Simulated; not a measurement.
# Levels of theory for the phonons of HfB (Fm-3m), part 2 of 3

Wanted: the same phonon run on HfB (Fm-3m) at several levels of theory.

DFT PBEsol, scalar-relativistic, plane waves, PAW (the session's first sound run).

So far, highest frequency on the path or at a solved wavevector (cm⁻¹): step 5 (phonons at this level, cutoff 420 eV, level PBEsol, PAW) 576.

## Step 8: Relaxation at the next level, cutoff 420 eV, level PBE, PAW

PBE is the common GGA; it tends to give cells a little large. The cell is relaxed at this level first, starting from the base cell; the level goes from PBEsol, PAW to PBE, PAW.

This step: DFT PBE, scalar-relativistic, plane waves, PAW.

Contents of input.yaml:

```yaml
crystal:
  lattice:
    - [0.0, 2.3936365599, 2.3936365599]
    - [2.3936365599, 0.0, 2.3936365599]
    - [2.3936365599, 2.3936365599, 0.0]
  atoms:
    - { symbol: Hf, position: [0.5, 0.5, 0.5] }
    - { symbol: B, position: [0.0, 0.0, 0.0] }
kpoints:
  mp_grid: { grid: [16, 16, 16] }
hamiltonian:
  xc: pbe
scf:
  occupations: { method: methfessel_paxton, width: 0.15 }
output:
  forces: true
  stress: true
  eigenvalues: true
relax:
  adjacent_minimum: "off"
  f_tol: 0.001
  max_steps: 60
  cell: { stress_tol: 0.01 }
```

Started as:

```console
dft run input.yaml --threads 4 --pin off --max-ram 7168MiB --backend cpu --events-out ev --progress --plain --runs-dir out
```

Numbers of over 12 decimals in the logs are rounded to 6 here.

Output:

```text
[...]
Crystal: 2 atoms, lattice volume = 27.429 Å³
Basis set: ecut = 420 eV, 531 PW (Γ), exchange–correlation on 48×48×48 points (8 copies of the dense FFT grid, shifted against one another)
Bands: 19, of which v1, the nominal top of the filled ones, is band 15 counted from 1 (14 counted from 0)
Symmetry: 48 space group operations
[...]
k-points: 145 of 4096
[...]
k-point 144: bands = [... 11 lower, 11.4809, 15.6179, 15.6179, 15.7633, 21.8551, 21.8551, 23.6725, 23.7572]
--- Relaxed structure (5 steps of the walk, 5 accepted, 2 SCFs on fresh bases) ---
[...]
cell:  # Å, volume = 28.2326 Å³
    - [0, 2.416797, 2.416797]
    - [2.416797, 0, 2.416797]
    - [2.416797, 2.416797, 0]
  atoms:
    - { symbol: Hf, position: [0.5, 0.5, 0.5] }
    - { symbol: B, position: [0, 0, 0] }
[key lines of the parts left out:]
SCF converged after 5 iterations
Free energy (F): -15878.110595 eV
Fermi energy:    16.989184 eV
P = ⅓ Tr σ = 0.0002 GPa (0.002 kbar)
```

The job ended after 4.5 s (4 threads of Intel Xeon 6975P-C (Granite Rapids), shared host; peak memory 0.46 GiB).

Relaxation path:

```tsv
step	energy less that of the first step (eV)	largest force component (eV/Å)	pressure (GPa)	volume (Å³)
1	0.0000	0.0000	5.18	27.43
2	-0.0038	0.0000	-3.78	28.89
3	-0.0121	0.0000	-0.16	28.26
4	-0.0122	0.0000	0.01	28.23
5*	-0.0127	0.0000	0.02	28.23
6	-0.0127	0.0000	0.00	28.23
7*	-0.0127	0.0000	0.00	28.23
```

Relaxation steps marked * repeat the geometry before them on a plane-wave basis chosen anew for their cell, so energy and pressure can jump there.

The run keeps the 48 symmetry operations that it works with, so distortions that break them were not tested.

```tsv
conventional cell, symmetrised	before	after	change
a (Å)	4.787	4.834	+1.0 %
b (Å)	4.787	4.834	+1.0 %
c (Å)	4.787	4.834	+1.0 %
volume (Å³/atom)	13.71	14.12	+2.9 %
```

The relaxed structure:

```
Hf B
1.0
     0.00000    2.41680    2.41680
     2.41680    0.00000    2.41680
     2.41680    2.41680    0.00000
Hf B
1 1
Cartesian
  2.4168 2.4168 2.4168
  0.0000 0.0000 0.0000
```

The volume is 14.12 Å³/atom, +2.9 % against the base level.

The cell grew by 2.9 % in volume.

## Step 9: Phonons at this level, cutoff 420 eV, level PBE, PAW

Phonons at this level's own cell.

Contents of input.yaml:

```yaml
crystal:
  lattice:
    - [0.0, 2.4167974171, 2.4167974171]
    - [2.4167974171, 0.0, 2.4167974171]
    - [2.4167974171, 2.4167974171, 0.0]
  atoms:
    - { symbol: Hf, position: [0.5, 0.5, 0.5] }
    - { symbol: B, position: [0.0, 0.0, 0.0] }
kpoints:
  mp_grid: { grid: [16, 16, 16] }
hamiltonian:
  xc: pbe
scf:
  occupations: { method: methfessel_paxton, width: 0.15 }
output:
  eigenvalues: true
phonons:
  method: dfpt
  qmesh: [2, 2, 2]
  temperatures: { t_max: 1000, t_step: 50 }
  qpath:
    path:
      - [[0.0, 0.0, 0.0], [0.5, 0.0, 0.5], [0.625, 0.25, 0.625]]
      - [[0.375, 0.375, 0.75], [0.0, 0.0, 0.0], [0.5, 0.5, 0.5], [0.5, 0.25, 0.75], [0.5, 0.0, 0.5]]
    npoints: 10
```

Output:

```text
[...]
Crystal: 2 atoms, lattice volume = 28.233 Å³
Basis set: ecut = 420 eV, 537 PW (Γ), exchange–correlation on 48×48×48 points (8 copies of the dense FFT grid, shifted against one another)
Bands: 19, of which v1, the nominal top of the filled ones, is band 15 counted from 1 (14 counted from 0)
Symmetry: 48 space group operations
k-points: 145 of 4096
[...]
k-point 144: bands = [... 11 lower, 11.4809, 15.6179, 15.6179, 15.7633, 21.8551, 21.8551, 23.6725, 23.7572]
[...]
ASR residual: 2.512e-5 → 0.000e0 eV/Å²; symmetrization residual: 3.525e-7 eV/Å²
  ASR residual per site (eV/Å²): 6.59e-6 2.51e-5
  Γ frequencies (cm⁻¹): 0.00 0.00 0.00 450.99 450.99 450.99
--- Phonons (arbitrary-q DFPT): 3 irreducible q on the 2×2×2 mesh ---
[...]
interpolated dispersion: 62 rows × 6 modes
[...]
[key lines of the parts left out:]
SCF converged after 9 iterations
Free energy (F): -15878.110595 eV
Fermi energy:    16.989184 eV
```

The job ended after 36 s (4 threads; peak memory 1.8 GiB).

The highest optical mode at the zone centre (no LO-TO term) is 451.0 cm⁻¹, -18.6 cm⁻¹ against the base run, at a volume +2.9 % from the base. Acoustic zeros apart, the lowest mode solved is real, 120 cm⁻¹.

## Step 10: Relaxation at the next level, cutoff 420 eV, level PBE+D4, PAW

PBE is the common GGA; it tends to give cells a little large. A dispersion correction is added, which pulls weakly bound parts together and so changes the cell and the soft modes. The cell is relaxed at this level first, starting from the base cell; the level goes from PBEsol, PAW to PBE+D4, PAW. More than one thing changes, so a shift can't be laid on one alone.

This step: DFT PBE+D4, scalar-relativistic, plane waves, PAW.

Contents of input.yaml:

```yaml
crystal:
  lattice:
    - [0.0, 2.3936365599, 2.3936365599]
    - [2.3936365599, 0.0, 2.3936365599]
    - [2.3936365599, 2.3936365599, 0.0]
  atoms:
    - { symbol: Hf, position: [0.5, 0.5, 0.5] }
    - { symbol: B, position: [0.0, 0.0, 0.0] }
kpoints:
  mp_grid: { grid: [16, 16, 16] }
hamiltonian:
  xc: pbe
  dispersion: d4
scf:
  occupations: { method: methfessel_paxton, width: 0.15 }
output:
  forces: true
  stress: true
  eigenvalues: true
  write_density: true
  write_potential: true
  elf: true
  volumetric_format: npy
relax:
  adjacent_minimum: "off"
  f_tol: 0.001
  max_steps: 60
  cell: { stress_tol: 0.01 }
```

Output:

```text
[...]
Crystal: 2 atoms, lattice volume = 27.429 Å³
Basis set: ecut = 420 eV, 531 PW (Γ), exchange–correlation on 48×48×48 points (8 copies of the dense FFT grid, shifted against one another)
Bands: 19, of which v1, the nominal top of the filled ones, is band 15 counted from 1 (14 counted from 0)
Symmetry: 48 space group operations
[...]
k-points: 145 of 4096
[...]
k-point 144: bands = [... 11 lower, 11.8510, 16.0131, 16.0131, 16.1486, 22.3454, 22.3454, 24.2594, 24.3155]
--- Relaxed structure (4 steps of the walk, 4 accepted, 1 SCFs on fresh bases) ---
[...]
cell:  # Å, volume = 27.6460 Å³
    - [0, 2.399943, 2.399943]
    - [2.399943, 0, 2.399943]
    - [2.399943, 2.399943, 0]
  atoms:
    - { symbol: Hf, position: [0.5, 0.5, 0.5] }
    - { symbol: B, position: [0, 0, 0] }
[key lines of the parts left out:]
SCF converged after 6 iterations
Free energy (F): -15878.658649 eV
Fermi energy:    17.381598 eV
P = ⅓ Tr σ = 0.0043 GPa (0.043 kbar)
```

Elapsed: 3.4 s, on 4 threads; peak memory 0.47 GiB.

Relaxation path:

```tsv
step	energy less that of the first step (eV)	largest force component (eV/Å)	pressure (GPa)	volume (Å³)
1	0.0000	0.0000	1.41	27.43
2	-0.0001	0.0000	-1.12	27.82
3	-0.0008	0.0000	-0.01	27.65
4	-0.0008	0.0000	0.00	27.65
5*	-0.0009	0.0000	0.00	27.65
```

Relaxation steps marked * repeat the geometry before them on a plane-wave basis chosen anew for their cell, so energy and pressure can jump there.

The run keeps the 48 symmetry operations that it works with, so distortions that break them were not tested.

```tsv
conventional cell, symmetrised	before	after	change
a (Å)	4.787	4.800	+0.3 %
b (Å)	4.787	4.800	+0.3 %
c (Å)	4.787	4.800	+0.3 %
volume (Å³/atom)	13.71	13.82	+0.8 %
```

Final coordinates:

```
Hf B
1.0
     0.00000    2.39994    2.39994
     2.39994    0.00000    2.39994
     2.39994    2.39994    0.00000
Hf B
1 1
Direct
  0.50000 0.50000 0.50000
  0.00000 0.00000 0.00000
```

The volume is 13.82 Å³/atom, +0.8 % against the base level.

The cell grew by 0.8 % in volume.

## Step 11: Phonons at this level, cutoff 420 eV, level PBE+D4, PAW

Phonons at this level's own cell.

input.yaml, the sections that differ from step 10:

```yaml
crystal:
  lattice:
    - [0.0, 2.3999434767, 2.3999434767]
    - [2.3999434767, 0.0, 2.3999434767]
    - [2.3999434767, 2.3999434767, 0.0]
  atoms:
    - { symbol: Hf, position: [0.5, 0.5, 0.5] }
    - { symbol: B, position: [0.0, 0.0, 0.0] }
output:
  eigenvalues: true
phonons:
  method: dfpt
  qmesh: [2, 2, 2]
  temperatures: { t_max: 1000, t_step: 50 }
  qpath:
    path:
      - [[0.0, 0.0, 0.0], [0.5, 0.0, 0.5], [0.625, 0.25, 0.625]]
      - [[0.375, 0.375, 0.75], [0.0, 0.0, 0.0], [0.5, 0.5, 0.5], [0.5, 0.25, 0.75], [0.5, 0.0, 0.5]]
    npoints: 10
# kpoints, hamiltonian, scf: as in step 10
# relax: removed
```

Output:

```text
[...]
Crystal: 2 atoms, lattice volume = 27.646 Å³
Basis set: ecut = 420 eV, 537 PW (Γ), exchange–correlation on 48×48×48 points (8 copies of the dense FFT grid, shifted against one another)
Bands: 19, of which v1, the nominal top of the filled ones, is band 15 counted from 1 (14 counted from 0)
Symmetry: 48 space group operations
k-points: 145 of 4096
[...]
ASR residual per site (eV/Å²): 6.96e-7 4.99e-5
  Γ frequencies (cm⁻¹): 0.00 0.00 0.00 465.84 465.84 465.84
--- Phonons (arbitrary-q DFPT): 3 irreducible q on the 2×2×2 mesh ---
[...]
interpolated dispersion: 62 rows × 6 modes
[...]
[key lines of the parts left out:]
SCF converged after 9 iterations
Free energy (F): -15878.658649 eV
Fermi energy:    17.381599 eV
```

It took 35 s on 4 threads; peak memory 1.8 GiB; 2.2 min of CPU time.

Patterns of degenerate modes are one choice out of their space. Modes at Γ, with each element's share of the kinetic energy:

```tsv
mode	frequency (cm⁻¹)	symmetry	Hf %	B %
1	0.0	acoustic	94	6
2	0.0	acoustic	94	6
3	0.0	acoustic	94	6
4	465.8	T1u	6	94
5	465.8	T1u	6	94
6	465.8	T1u	6	94
```

The highest optical mode at the zone centre (no LO-TO term) is 465.8 cm⁻¹, -3.8 cm⁻¹ against the base run, at a volume +0.8 % from the base. Acoustic zeros apart, the lowest mode solved is real, 122 cm⁻¹.

## Step 12: Relaxation at the next level, cutoff 1143 eV, level PBE, NC

PBE is the common GGA; it tends to give cells a little large. Norm-conserving potentials are used, which need a higher cutoff. The cell is relaxed at this level first, starting from the base cell; the level goes from PBEsol, PAW to PBE, NC, with a cutoff of 1143 eV. More than one thing changes, so a shift can't be laid on one alone.

This step: DFT PBE, scalar-relativistic, plane waves, norm-conserving pseudopotentials.

Contents of input.yaml:

```yaml
crystal:
  lattice:
    - [0.0, 2.3936365599, 2.3936365599]
    - [2.3936365599, 0.0, 2.3936365599]
    - [2.3936365599, 2.3936365599, 0.0]
  atoms:
    - { symbol: Hf, position: [0.5, 0.5, 0.5] }
    - { symbol: B, position: [0.0, 0.0, 0.0] }
kpoints:
  mp_grid: { grid: [16, 16, 16] }
hamiltonian:
  xc: pbe
  pseudopotentials: { kind: nc }
scf:
  occupations: { method: methfessel_paxton, width: 0.15 }
output:
  forces: true
  stress: true
  eigenvalues: true
relax:
  adjacent_minimum: "off"
  f_tol: 0.001
  max_steps: 60
  cell: { stress_tol: 0.01 }
```

Output:

```text
[...]
Crystal: 2 atoms, lattice volume = 27.429 Å³
Basis set: ecut = 1143 eV, 2421 PW (Γ), exchange–correlation on 80×80×80 points (8 copies of the dense FFT grid, shifted against one another)
Bands: 19, of which v1, the nominal top of the filled ones, is band 15 counted from 1 (14 counted from 0)
Symmetry: 48 space group operations
[...]
k-points: 145 of 4096
[...]
k-point 144: bands = [... 11 lower, 12.2444, 16.3814, 16.3814, 16.5257, 22.6159, 22.6159, 24.4288, 24.5133]
--- Relaxed structure (5 steps of the walk, 5 accepted, 2 SCFs on fresh bases) ---
[...]
cell:  # Å, volume = 28.2465 Å³
    - [0, 2.417196, 2.417196]
    - [2.417196, 0, 2.417196]
    - [2.417196, 2.417196, 0]
  atoms:
    - { symbol: Hf, position: [0.5, 0.5, 0.5] }
    - { symbol: B, position: [0, 0, 0] }
[key lines of the parts left out:]
SCF converged after 5 iterations
Free energy (F): -7321.734817 eV
Fermi energy:    17.751648 eV
P = ⅓ Tr σ = -0.0000 GPa (-0.000 kbar)
```

The job ended after 13 s (4 threads; peak memory 0.56 GiB).

Relaxation path:

```tsv
step	energy less that of the first step (eV)	largest force component (eV/Å)	pressure (GPa)	volume (Å³)
1	0.0000	0.0000	5.25	27.43
2	-0.0045	0.0000	-3.78	28.91
3	-0.0128	0.0000	-0.17	28.27
4	-0.0128	0.0000	0.01	28.24
5*	-0.0131	0.0000	0.01	28.24
6	-0.0131	0.0000	0.00	28.25
7*	-0.0131	0.0000	0.00	28.25
```

Relaxation steps marked * repeat the geometry before them on a plane-wave basis chosen anew for their cell, so energy and pressure can jump there.

The run keeps the 48 symmetry operations that it works with, so distortions that break them were not tested.

```tsv
conventional cell, symmetrised	before	after	change
a (Å)	4.787	4.834	+1.0 %
b (Å)	4.787	4.834	+1.0 %
c (Å)	4.787	4.834	+1.0 %
volume (Å³/atom)	13.71	14.12	+3.0 %
```

The relaxed structure:

```xyz
2
Lattice="0.0000 2.4172 2.4172 2.4172 0.0000 2.4172 2.4172 2.4172 0.0000" Properties=species:S:1:pos:R:3 pbc="T T T"
Hf    2.4172    2.4172    2.4172
B     0.0000    0.0000    0.0000
```

The volume is 14.12 Å³/atom, +3.0 % against the base level.

The cell grew by 3.0 % in volume.

## Step 13: Phonons at this level, cutoff 1143 eV, level PBE, NC

Phonons at this level's own cell.

input.yaml, the sections that differ from step 12:

```yaml
crystal:
  lattice:
    - [0.0, 2.4171955274, 2.4171955274]
    - [2.4171955274, 0.0, 2.4171955274]
    - [2.4171955274, 2.4171955274, 0.0]
  atoms:
    - { symbol: Hf, position: [0.5, 0.5, 0.5] }
    - { symbol: B, position: [0.0, 0.0, 0.0] }
output:
  eigenvalues: true
phonons:
  method: dfpt
  qmesh: [2, 2, 2]
  temperatures: { t_max: 1000, t_step: 50 }
  qpath:
    path:
      - [[0.0, 0.0, 0.0], [0.5, 0.0, 0.5], [0.625, 0.25, 0.625]]
      - [[0.375, 0.375, 0.75], [0.0, 0.0, 0.0], [0.5, 0.5, 0.5], [0.5, 0.25, 0.75], [0.5, 0.0, 0.5]]
    npoints: 10
# kpoints, hamiltonian, scf: as in step 12
# relax: removed
```

Output:

```text
[...]
Crystal: 2 atoms, lattice volume = 28.247 Å³
Basis set: ecut = 1143 eV, 2445 PW (Γ), exchange–correlation on 80×80×80 points (8 copies of the dense FFT grid, shifted against one another)
Bands: 19, of which v1, the nominal top of the filled ones, is band 15 counted from 1 (14 counted from 0)
Symmetry: 48 space group operations
k-points: 145 of 4096
[...]
k-point 144: bands = [... 11 lower, 12.2444, 16.3814, 16.3814, 16.5257, 22.6159, 22.6159, 24.4288, 24.5133]
[...]
ASR residual: 4.430e-4 → 0.000e0 eV/Å²; symmetrization residual: 2.666e-5 eV/Å²
  ASR residual per site (eV/Å²): 4.43e-4 1.12e-5
  Γ frequencies (cm⁻¹): 0.00 0.00 0.00 450.98 450.98 450.98
--- Phonons (arbitrary-q DFPT): 3 irreducible q on the 2×2×2 mesh ---
[...]
interpolated dispersion: 62 rows × 6 modes
[...]
[key lines of the parts left out:]
SCF converged after 9 iterations
Free energy (F): -7321.734817 eV
Fermi energy:    17.751648 eV
```

Run time: 1.9 min. Hardware: 4 threads; peak memory 4.6 GiB; 7.4 min of CPU time.

Patterns of degenerate modes are one choice out of their space. Modes at Γ, with each element's share of the kinetic energy:

```tsv
mode	frequency (cm⁻¹)	symmetry	Hf %	B %
1	0.0	acoustic	94	6
2	0.0	acoustic	94	6
3	0.0	acoustic	94	6
4	451.0	T1u	6	94
5	451.0	T1u	6	94
6	451.0	T1u	6	94
```

The highest optical mode at the zone centre (no LO-TO term) is 451.0 cm⁻¹, -18.6 cm⁻¹ against the base run, at a volume +3.0 % from the base. Acoustic zeros apart, the lowest mode solved is real, 120 cm⁻¹.

## Step 14: Relaxation at the next level, cutoff 420 eV, level RPBE, PAW

RPBE binds more weakly than PBE, so it marks the soft end of the GGA family. The cell is relaxed at this level first, starting from the base cell; the level goes from PBEsol, PAW to RPBE, PAW.

This step: DFT RPBE, scalar-relativistic, plane waves, PAW.

Contents of input.yaml:

```yaml
crystal:
  lattice:
    - [0.0, 2.3936365599, 2.3936365599]
    - [2.3936365599, 0.0, 2.3936365599]
    - [2.3936365599, 2.3936365599, 0.0]
  atoms:
    - { symbol: Hf, position: [0.5, 0.5, 0.5] }
    - { symbol: B, position: [0.0, 0.0, 0.0] }
kpoints:
  mp_grid: { grid: [16, 16, 16] }
hamiltonian:
  xc: rpbe
scf:
  occupations: { method: methfessel_paxton, width: 0.15 }
output:
  forces: true
  stress: true
  eigenvalues: true
relax:
  adjacent_minimum: "off"
  f_tol: 0.001
  max_steps: 60
  cell: { stress_tol: 0.01 }
```

Output:

```text
[...]
Crystal: 2 atoms, lattice volume = 27.429 Å³
Basis set: ecut = 420 eV, 531 PW (Γ), exchange–correlation on 48×48×48 points (8 copies of the dense FFT grid, shifted against one another)
Bands: 19, of which v1, the nominal top of the filled ones, is band 15 counted from 1 (14 counted from 0)
Symmetry: 48 space group operations
[...]
k-points: 145 of 4096
[...]
k-point 144: bands = [... 11 lower, 11.2039, 15.3517, 15.3517, 15.5230, 21.5389, 21.5389, 23.2730, 23.3992]
--- Relaxed structure (5 steps of the walk, 5 accepted, 2 SCFs on fresh bases) ---
[...]
cell:  # Å, volume = 28.7858 Å³
    - [0, 2.432480, 2.432480]
    - [2.432480, 0, 2.432480]
    - [2.432480, 2.432480, 0]
  atoms:
    - { symbol: Hf, position: [0.5, 0.5, 0.5] }
    - { symbol: B, position: [0, 0, 0] }
[key lines of the parts left out:]
SCF converged after 5 iterations
Free energy (F): -15891.626485 eV
Fermi energy:    16.742799 eV
P = ⅓ Tr σ = 0.0000 GPa (0.000 kbar)
```

Elapsed: 4.8 s, on 4 threads; peak memory 0.47 GiB.

The volume is 14.39 Å³/atom, +4.9 % against the base level.

(Continued in part 3 of 3.)

[Logs are printed without paths, hosts, clocks, repeated set-up lines and the standing remarks that a program may print on its own settings, such as how far it seeks lower states.]

[Hosts, paths, dates, database ids (printed as entryN), source tags and the programs' standing remarks are cut or masked in the printed files.]
